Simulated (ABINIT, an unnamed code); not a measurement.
# Sr2MgWO6 (Fm-3m): one start, several treatments of the self-energy

Aim: compare treatments of exchange, screening and correlation for the gap of Sr2MgWO6 (Fm-3m).

Calculated with ABINIT 10.8.3; LDA and many-body steps on it, plane waves.

## Step 1: The starting structure

It takes space group Fm-3m (No. 225, cubic). The conventional cell has a = 8.029 Å, b = 8.029 Å, c = 8.029 Å, α = 90.00°, β = 90.00°, γ = 90.00°. Sr has 12 O at 2.84 Å nearest. Mg has 6 O at 2.07 Å nearest. Nearest to W lie 6 O at 1.95 Å. O has 1 W at 1.95 Å and 1 Mg at 2.07 Å and 4 Sr at 2.84 Å nearest. Farther neighbours and most contacts between anions are not listed.

Coordinates:

```cif
data_structure
_symmetry_space_group_name_H-M 'Fm-3m'
_symmetry_Int_Tables_number 225
_cell_length_a 8.0293
_cell_length_b 8.0293
_cell_length_c 8.0293
_cell_angle_alpha 90.000
_cell_angle_beta 90.000
_cell_angle_gamma 90.000
_cell_volume 517.64
loop_
_atom_site_label
_atom_site_type_symbol
_atom_site_symmetry_multiplicity
_atom_site_Wyckoff_symbol
_atom_site_fract_x
_atom_site_fract_y
_atom_site_fract_z
_atom_site_occupancy
Sr1 Sr 8 c 0.25000 0.75000 0.75000 1
Mg1 Mg 4 b 0.50000 0.00000 0.00000 1
W1 W 4 a 0.00000 0.00000 0.00000 1
O1 O 24 e 0.50000 0.25732 0.00000 1
```

The cell and positions are those that the Materials Project relaxed with its own functionals (PBE, PBE+U or r2SCAN), kept fixed. Spin-orbit coupling is left out unless a step names it.

## Step 2: Empty states on the mesh, 2×2×2 mesh, 274 bands

This step: ABINIT 10.8.3; DFT, LDA, plane waves, norm-conserving pseudopotentials.

The sums over transitions need many empty states on a uniform mesh; this step solves for them.

Contents of run.abi:

```
acell 3*1.0 Angstrom
rprim 
  0.000000000000 4.014636000000 4.014636000000
  4.014636000000 0.000000000000 4.014636000000
  4.014636000000 4.014636000000 0.000000000000
ntypat 4
znucl 38 12 74 8
natom 10
typat 1 1 2 3 4 4 4 4 4 4
xred 
  0.250000000000 0.250000000000 0.250000000000
  0.750000000000 0.750000000000 0.750000000000
  0.500000000000 0.500000000000 0.500000000000
  0.000000000000 -0.000000000000 0.000000000000
  0.757321000000 0.242679000000 0.757321000000
  0.242679000000 0.242679000000 0.757321000000
  0.757321000000 0.757321000000 0.242679000000
  0.757321000000 0.242679000000 0.242679000000
  0.242679000000 0.757321000000 0.242679000000
  0.242679000000 0.757321000000 0.757321000000
pp_dirpath "pseudos"
pseudos "Sr.upf, Mg.upf, W.upf, O.upf"
ecut 38
ngkpt 2 2 2
nshiftk 1
shiftk 0 0 0
kptopt 1
chksymbreak 0
iscf -2
irdden 1
istwfk *1
nband 274
nbdbuf 24
tolwfr 1e-09
nstep 60
prtvol 0
indata_prefix "in"
outdata_prefix "out"
tmpdata_prefix "tmp"
```

Launch:

```sh
OMP_NUM_THREADS=1 mpirun -n 4 abinit run.abi > log
```

Numbers of over 12 decimals in the logs are rounded to 6 here.

The log of the run:

```text
.Version 10.8.3 of ABINIT. v10.8.2 released Aug 2026.

 Symmetries : space group Fm -3 m (#225); Bravais cF (face-center cubic)
[... echo of the input left out ...]
== DATASET  1 ==================================================================
-   mpi_nproc: 4, omp_nthreads: 1 (-1 if OMP is not activated)
-    --> not optimal distribution: autoparal keyword recommended in input file <--

--- !DatasetInfo
iteration_state: {dtset: 1, }
dimensions: {natom: 10, nkpt: 3, mband: 274, nsppol: 1, nspinor: 1, nspden: 1, mpw: 9841, }
cutoff_energies: {ecut:  38.0, pawecutdg:  -1.0, }
[...]
2.93955    2.93955    2.95651    2.95654    2.95654    2.95656    2.96857    2.96858
   2.96861    2.98287    2.98291    2.98321    2.99663    2.99707    3.00920    3.02024
   3.02130    3.02724
 prteigrs : prtvol=0 or 1, do not print more k-points.

== END DATASET(S) ==============================================================
================================================================================

 -outvars: echo values of variables after computation  --------
            nband         274
             nkpt           3
          spgroup         225
 [... the other variables as echoed above ...]

 Calculation completed.
```

Wall time 4.6 min (4 MPI ranks of Arm Neoverse N1, shared host); peak memory 0.48 GiB.

Numbers from this step:

```yaml
gap: 2.654 eV
k_of_the_valence_top: 0, 0, 0
k_of_the_conduction_bottom: 0.5, 0.5, 0
least_direct_gap: 2.731 eV
k_points_computed: 3
lowest_point_of_the_top_converged_band_above_the_valence_top: 71.2669 eV
```

On this mesh the gap is 2.654 eV.

The density comes from a self-consistent run that is not shown.

## Step 3: Screening, 2×2×2 mesh, 125 bands, screening to 114.3 eV

The RPA dielectric matrix is built and inverted for each q.

This step: RPA screening on LDA, plane waves, norm-conserving pseudopotentials.

run.abi: that of step 2 with these lines changed.

```diff
@@ -28,10 +28,11 @@
 chksymbreak 0
-iscf -2
-irdden 1
 istwfk *1
-nband 274
-nbdbuf 24
-tolwfr 1e-09
-nstep 60
-prtvol 0
+occopt 1
+irdwfk 1
+optdriver 3
+nband 125
+ecuteps 4.2
+inclvkb 2
+awtr 1
+symchi 1
 indata_prefix "in"
```

The log of the run:

```text
.Version 10.8.3 of ABINIT. v10.8.2 released Aug 2026.

 Symmetries : space group Fm -3 m (#225); Bravais cF (face-center cubic)
[... echo of the input left out ...]
== DATASET  1 ==================================================================
-   mpi_nproc: 4, omp_nthreads: 1 (-1 if OMP is not activated)

--- !DatasetInfo
iteration_state: {dtset: 1, }
dimensions: {natom: 10, nkpt: 3, mband: 125, nsppol: 1, nspinor: 1, nspden: 1, mpw: 9841, }
cutoff_energies: {ecut:  38.0, pawecutdg:  -1.0, }
electrons: {nelect:   8.00000000E+01, charge:   0.00000000E+00, occopt:   1.00000000E+00, tsmear:   1.00000000E-02, }

 SCREENING: Calculation of the susceptibility and dielectric matrices

 Based on a program developped by R.W. Godby, V. Olevano, G. Onida, and L. Reining.
 Incorporated in ABINIT by V. Olevano, G.-M. Rignanese, and M. Torrent.
.Using double precision arithmetic ; gwpc =  8

[... cell and pseudopotentials left out ...]
--------------------------------------------------------------------------------

 ==== K-mesh for the wavefunctions ====
 Number of points in the irreducible wedge :     3
[... list of points left out ...]
 Together with 48 symmetry operations and time-reversal symmetry
 yields     8 points in the full Brillouin Zone.

 ==== Q-mesh for the screening function ====
 Number of points in the irreducible wedge :     3
[... list of points left out ...]
 Together with 48 symmetry operations and time-reversal symmetry
 yields     8 points in the full Brillouin Zone.

 setmesh: FFT mesh size selected  =    40x   40x   40
          total number of points  =        64000

 vcoul_init : cutoff-mode = AUXILIARY_FUNCTION
 q-points for optical limit:   1
     1)      0.000010    0.000020    0.000030

- screening: taking advantage of time-reversal symmetry
- Maximum band index for partially occupied states nbvw = 40
- Remaining bands to be divided among processors   nbcw = 85
- Number of bands treated by each node ~21

 Number of electrons calculated from density =   80.0000; Expected =   80.0000
 average of density, n =  0.091606
 r_s =    1.3761
 omega_plasma =   29.1956 [eV]

 calculating chi0 at frequencies [eV] :
  1    0.000000E+00    0.000000E+00
  2    0.000000E+00    2.919564E+01

--------------------------------------------------------------------------------
  q-point number  1        q = ( 0.000000, 0.000000, 0.000000) [r.l.u.]
--------------------------------------------------------------------------------
[... chi0 elements left out ...]
 For q-point:  0.000010 0.000020 0.000030
  dielectric constant =   5.1116
  dielectric constant without local fields =   6.2547

  Average fulfillment of the sum rule on Im[epsilon] for q-point    1 :     45.30  [%]
[... wings left out ...]
  q-point number  2        q = ( 0.500000, 0.000000, 0.000000) [r.l.u.]
--------------------------------------------------------------------------------
[... chi0 elements left out ...]
  Average fulfillment of the sum rule on Im[epsilon] for q-point    2 :     52.47  [%]

 [... 1 further q-points ...]
```

Run time: 80 s. Hardware: 4 MPI ranks; peak memory 2 GiB; 5.3 min of CPU time.

Numbers from this step:

```yaml
eps_infinity_with_local_fields_on_this_mesh_along_the_program_s_q_direction: 5.112
the_same_without_local_fields: 6.255
plasma_frequency: 29.20 eV
plane_waves_in_the_screening_matrix: 339
```

Local fields lower ε∞ by 18 %. On a Γ-centred mesh this coarse the value itself is usually too large, while a short band sum pulls it down.

## Step 4: G0W0, Godby-Needs plasmon pole

The self-energy is evaluated for the states that the input lists, and the levels follow from it, in one-shot runs by the linearised quasiparticle equation.

This step: G0W0 on LDA, plane waves, norm-conserving pseudopotentials.

run.abi: that of step 3 with these lines changed.

```diff
@@ -31,8 +31,17 @@
 irdwfk 1
-optdriver 3
+optdriver 4
 nband 125
+gwcalctyp 0
+ecutsigx 38
+symsigma 1
+nkptgw 2
+kptgw 
+  0.0000000000 0.0000000000 0.0000000000
+  0.5000000000 0.5000000000 0.0000000000
+bdgw 
+  38 43
+  38 43
 ecuteps 4.2
-inclvkb 2
-awtr 1
-symchi 1
+irdscr 1
+ppmodel 1
 indata_prefix "in"
```

The log of the run:

```text
.Version 10.8.3 of ABINIT. v10.8.2 released Aug 2026.

 Symmetries : space group Fm -3 m (#225); Bravais cF (face-center cubic)
[... echo of the input left out ...]
== DATASET  1 ==================================================================
-   mpi_nproc: 4, omp_nthreads: 1 (-1 if OMP is not activated)

--- !DatasetInfo
iteration_state: {dtset: 1, }
dimensions: {natom: 10, nkpt: 3, mband: 125, nsppol: 1, nspinor: 1, nspden: 1, mpw: 9841, }
cutoff_energies: {ecut:  38.0, pawecutdg:  -1.0, }
electrons: {nelect:   8.00000000E+01, charge:   0.00000000E+00, occopt:   1.00000000E+00, tsmear:   1.00000000E-02, }

 SIGMA: Calculation of the GW corrections

 Based on a program developped by R.W. Godby, V. Olevano, G. Onida, and L. Reining.
 Incorporated in ABINIT by V. Olevano, G.-M. Rignanese, and M. Torrent.
.Using double precision arithmetic ; gwpc =  8

[... cell and pseudopotentials left out ...]
--------------------------------------------------------------------------------

 ==== K-mesh for the wavefunctions ====
 Number of points in the irreducible wedge :     3
[... list of points left out ...]
 Together with 48 symmetry operations and time-reversal symmetry
 yields     8 points in the full Brillouin Zone.

 ==== Q-mesh for screening function ====
 Number of points in the irreducible wedge :     3
[... list of points left out ...]
 Together with 48 symmetry operations and time-reversal symmetry
 yields     8 points in the full Brillouin Zone.

 vcoul_init : cutoff-mode = AUXILIARY_FUNCTION
 q-points for optical limit:   1
     1)      0.000010    0.000020    0.000030
 setmesh: FFT mesh size selected  =    60x   60x   60
          total number of points  =       216000

 Number of electrons calculated from density =   80.0000; Expected =   80.0000
 average of density, n =  0.091606
 r_s =    1.3761
 omega_plasma =   29.1956 [eV]

 === KS Band Gaps ===
  >>>> For spin  1
   Minimum direct gap =   2.7313 [eV], located at k-point      :   0.5000  0.5000  0.0000
   Fundamental gap    =   2.6540 [eV], Top of valence bands at :   0.0000  0.0000  0.0000
                                       Bottom of conduction at :   0.5000  0.5000  0.0000
 SIGMA fundamental parameters:
 PLASMON POLE MODEL  1
 number of plane-waves for SigmaX                 9841
 number of plane-waves for SigmaC and W            339
 number of plane-waves for wavefunctions          9841
 number of bands                                   125
 number of independent spin polarizations            1
 number of spinorial components                      1
 number of k-points in IBZ                           3
 number of q-points in IBZ                           3
 number of symmetry operations                      48
 number of k-points in BZ                            8
 number of q-points in BZ                            8
 number of frequencies for dSigma/dE                 9
 frequency step for dSigma/dE [eV]                0.25
 number of omega for Sigma on real axis              0
 max omega for Sigma on real axis  [eV]           0.00
 zcut for avoiding poles [eV]                     0.10

 EPSILON^-1 parameters (SCR file):
 dimension of the eps^-1 matrix on file            339
 dimension of the eps^-1 matrix used               339
 number of plane-waves for wavefunctions          9841
 number of bands                                   125
 number of q-points in IBZ                           3
 number of frequencies                               2
 number of real frequencies                          1
 number of imag frequencies                          1

 matrix elements of self-energy operator (all in [eV])

 Perturbative Calculation

--- !SelfEnergy_ee
iteration_state: {dtset: 1, }
kpoint     : [   0.000,    0.000,    0.000, ]
spin       : 1
KS_gap     :    2.764
QP_gap     :    4.791
Delta_QP_KS:    2.027
data: !SigmaeeData |
     Band     E0 <VxcDFT>   SigX SigC(E0)      Z dSigC/dE  Sig(E)    E-E0       E
       38   6.020 -19.791 -24.489   4.893   0.780  -0.281 -19.639   0.152   6.171
       39   6.020 -19.791 -24.489   4.893   0.780  -0.281 -19.639   0.152   6.171
       40   6.020 -19.791 -24.489   4.893   0.780  -0.281 -19.639   0.152   6.171
       41   8.783 -16.866 -11.368  -2.854   0.824  -0.214 -14.687   2.179  10.962
       42   8.783 -16.866 -11.368  -2.854   0.824  -0.214 -14.687   2.179  10.962
       43   8.783 -16.866 -11.368  -2.854   0.824  -0.214 -14.687   2.179  10.962

--- !SelfEnergy_ee
iteration_state: {dtset: 1, }
kpoint     : [   0.500,    0.500,    0.000, ]
spin       : 1
KS_gap     :    2.731
QP_gap     :    4.795
Delta_QP_KS:    2.064
data: !SigmaeeData |
     Band     E0 <VxcDFT>   SigX SigC(E0)      Z dSigC/dE  Sig(E)    E-E0       E
[...]
41   8.674 -16.558 -10.737  -3.145   0.827  -0.210 -14.346   2.212  10.885
       42   9.836 -18.958 -13.352  -2.703   0.816  -0.225 -16.588   2.370  12.205
       43   9.836 -18.958 -13.352  -2.703   0.816  -0.225 -16.588   2.370  12.205

== END DATASET(S) ==============================================================
================================================================================

 -outvars: echo values of variables after computation  --------
           etotal      0.0000000000E+00
            nband         125
             nkpt           3
          spgroup         225
 [... the other variables as echoed above ...]

 Calculation completed.
```

It took 23 s on 4 MPI ranks; peak memory 1.4 GiB.

This step gave:

```
G0W0 gap on the points computed              : 4.714 eV
starting gap on the mesh                     : 2.654 eV
k of the valence top                         : 0, 0, 0
k of the conduction bottom                   : 0.5, 0.5, 0
Z at the valence top                         : 0.78
Z at the conduction bottom                   : 0.827
least direct G0W0 gap on the computed points : 4.791 eV
```

The gap on the mesh goes from 2.65 eV to 4.71 eV, a correction of +2.06 eV.

## Step 5: G0W0, von der Linden-Horsch plasmon pole

run.abi: that of step 4 with these lines changed.

```diff
@@ -45,3 +45,3 @@
 irdscr 1
-ppmodel 1
+ppmodel 3
 indata_prefix "in"
```

The log of the run:

```text
.Version 10.8.3 of ABINIT. v10.8.2 released Aug 2026.

 Symmetries : space group Fm -3 m (#225); Bravais cF (face-center cubic)
[... echo of the input left out ...]
== DATASET  1 ==================================================================
-   mpi_nproc: 4, omp_nthreads: 1 (-1 if OMP is not activated)

--- !DatasetInfo
iteration_state: {dtset: 1, }
dimensions: {natom: 10, nkpt: 3, mband: 125, nsppol: 1, nspinor: 1, nspden: 1, mpw: 9841, }
cutoff_energies: {ecut:  38.0, pawecutdg:  -1.0, }
electrons: {nelect:   8.00000000E+01, charge:   0.00000000E+00, occopt:   1.00000000E+00, tsmear:   1.00000000E-02, }

 SIGMA: Calculation of the GW corrections

 Based on a program developped by R.W. Godby, V. Olevano, G. Onida, and L. Reining.
 Incorporated in ABINIT by V. Olevano, G.-M. Rignanese, and M. Torrent.
.Using double precision arithmetic ; gwpc =  8

[... cell and pseudopotentials left out ...]
--------------------------------------------------------------------------------

 ==== K-mesh for the wavefunctions ====
 Number of points in the irreducible wedge :     3
[... list of points left out ...]
 Together with 48 symmetry operations and time-reversal symmetry
 yields     8 points in the full Brillouin Zone.

 ==== Q-mesh for screening function ====
 Number of points in the irreducible wedge :     3
[... list of points left out ...]
 Together with 48 symmetry operations and time-reversal symmetry
 yields     8 points in the full Brillouin Zone.

 vcoul_init : cutoff-mode = AUXILIARY_FUNCTION
 q-points for optical limit:   1
     1)      0.000010    0.000020    0.000030
 setmesh: FFT mesh size selected  =    60x   60x   60
          total number of points  =       216000

 Number of electrons calculated from density =   80.0000; Expected =   80.0000
[...]
number of omega for Sigma on real axis              0
 max omega for Sigma on real axis  [eV]           0.00
 zcut for avoiding poles [eV]                     0.10

 EPSILON^-1 parameters (SCR file):
 dimension of the eps^-1 matrix on file            339
 dimension of the eps^-1 matrix used               339
 number of plane-waves for wavefunctions          9841
 number of bands                                   125
 number of q-points in IBZ                           3
 number of frequencies                               2
 number of real frequencies                          1
 number of imag frequencies                          1

 matrix elements of self-energy operator (all in [eV])

 Perturbative Calculation

--- !SelfEnergy_ee
iteration_state: {dtset: 1, }
kpoint     : [   0.000,    0.000,    0.000, ]
spin       : 1
KS_gap     :    2.764
QP_gap     :    4.919
Delta_QP_KS:    2.156
data: !SigmaeeData |
     Band     E0 <VxcDFT>   SigX SigC(E0)      Z dSigC/dE  Sig(E)    E-E0       E
       38   6.020 -19.791 -24.489   4.864   0.847  -0.181 -19.650   0.140   6.160
       39   6.020 -19.791 -24.489   4.864   0.847  -0.181 -19.650   0.140   6.160
       40   6.020 -19.791 -24.489   4.864   0.847  -0.181 -19.650   0.140   6.160
[...]
--- !SelfEnergy_ee
iteration_state: {dtset: 1, }
kpoint     : [   0.500,    0.500,    0.000, ]
spin       : 1
KS_gap     :    2.731
QP_gap     :    4.924
Delta_QP_KS:    2.193
data: !SigmaeeData |
     Band     E0 <VxcDFT>   SigX SigC(E0)      Z dSigC/dE  Sig(E)    E-E0       E
[...]
42   9.836 -18.958 -13.352  -2.626   0.868  -0.153 -16.373   2.585  12.421
       43   9.836 -18.958 -13.352  -2.626   0.868  -0.153 -16.373   2.585  12.421

== END DATASET(S) ==============================================================
================================================================================

 -outvars: echo values of variables after computation  --------
           etotal      0.0000000000E+00
            nband         125
             nkpt           3
          spgroup         225
 [... the other variables as echoed above ...]

 Calculation completed.
```

Run time: 15 s. Hardware: 4 MPI ranks; peak memory 1.4 GiB; 58 s of CPU time.

This step gave:

* G0W0 gap on the points computed: 4.834 eV
* starting gap on the mesh: 2.654 eV
* k of the valence top: 0, 0, 0
* k of the conduction bottom: 0.5, 0.5, 0
* Z at the valence top: 0.847
* Z at the conduction bottom: 0.881
* least direct G0W0 gap on the computed points: 4.919 eV

Against G0W0 in ABINIT (2×2×2 mesh, 125 bands, screening to 114.3 eV, Godby-Needs plasmon pole), the gap moves by +0.120 eV.

## Step 6: G0W0, Hybertsen-Louie plasmon pole

run.abi: that of step 5 with these lines changed.

```diff
@@ -45,3 +45,3 @@
 irdscr 1
-ppmodel 3
+ppmodel 2
 indata_prefix "in"
```

The log of the run:

```text
.Version 10.8.3 of ABINIT. v10.8.2 released Aug 2026.

 Symmetries : space group Fm -3 m (#225); Bravais cF (face-center cubic)
[... echo of the input left out ...]
== DATASET  1 ==================================================================
-   mpi_nproc: 4, omp_nthreads: 1 (-1 if OMP is not activated)

--- !DatasetInfo
iteration_state: {dtset: 1, }
dimensions: {natom: 10, nkpt: 3, mband: 125, nsppol: 1, nspinor: 1, nspden: 1, mpw: 9841, }
cutoff_energies: {ecut:  38.0, pawecutdg:  -1.0, }
[...]
Band     E0 <VxcDFT>   SigX SigC(E0)      Z dSigC/dE  Sig(E)    E-E0       E
[...]
42   9.836 -18.958 -13.352  -2.601   0.870  -0.150 -16.344   2.614  12.449
       43   9.836 -18.958 -13.352  -2.601   0.870  -0.150 -16.344   2.614  12.449

== END DATASET(S) ==============================================================
================================================================================

 -outvars: echo values of variables after computation  --------
           etotal      0.0000000000E+00
            nband         125
             nkpt           3
          spgroup         225
 [... the other variables as echoed above ...]

 Calculation completed.
```

Wall time 22 s (4 MPI ranks); peak memory 1.3 GiB; 89 s of CPU time.

Numbers from this step:

```
G0W0 gap on the points computed              : 5.244 eV
starting gap on the mesh                     : 2.654 eV
k of the valence top                         : 0, 0, 0
k of the conduction bottom                   : 0.5, 0.5, 0
least direct G0W0 gap on the computed points : 5.285 eV
```

Against G0W0 in ABINIT (2×2×2 mesh, 125 bands, screening to 114.3 eV, Godby-Needs plasmon pole), the gap moves by +0.530 eV.

(Continued in part 2 of 2.)

[Paths, hosts, dates, memory and timing lines, banners, echoed tables and standing remarks are left out of the program output.]

[Logs are printed without paths, hosts, clocks, repeated set-up lines and the standing remarks that a program may print on its own settings, such as how far it seeks lower states.]

[Runs of the session that timed out or met a known fault of the program may be left out.]

[Hosts, paths, dates, database ids (printed as entryN), source tags and the programs' standing remarks are cut or masked in the printed files.]

[G0W0 gaps are taken among the corrected bands and points alone; a level outside them can change the order at an edge.]

[Where the unnamed code stands beside ABINIT at settings called matched, ABINIT's density can come from a denser mesh and the files from another edition; pairs whose starting gaps differed by over 0.03 eV were left out, so agreement reads better than it is.]
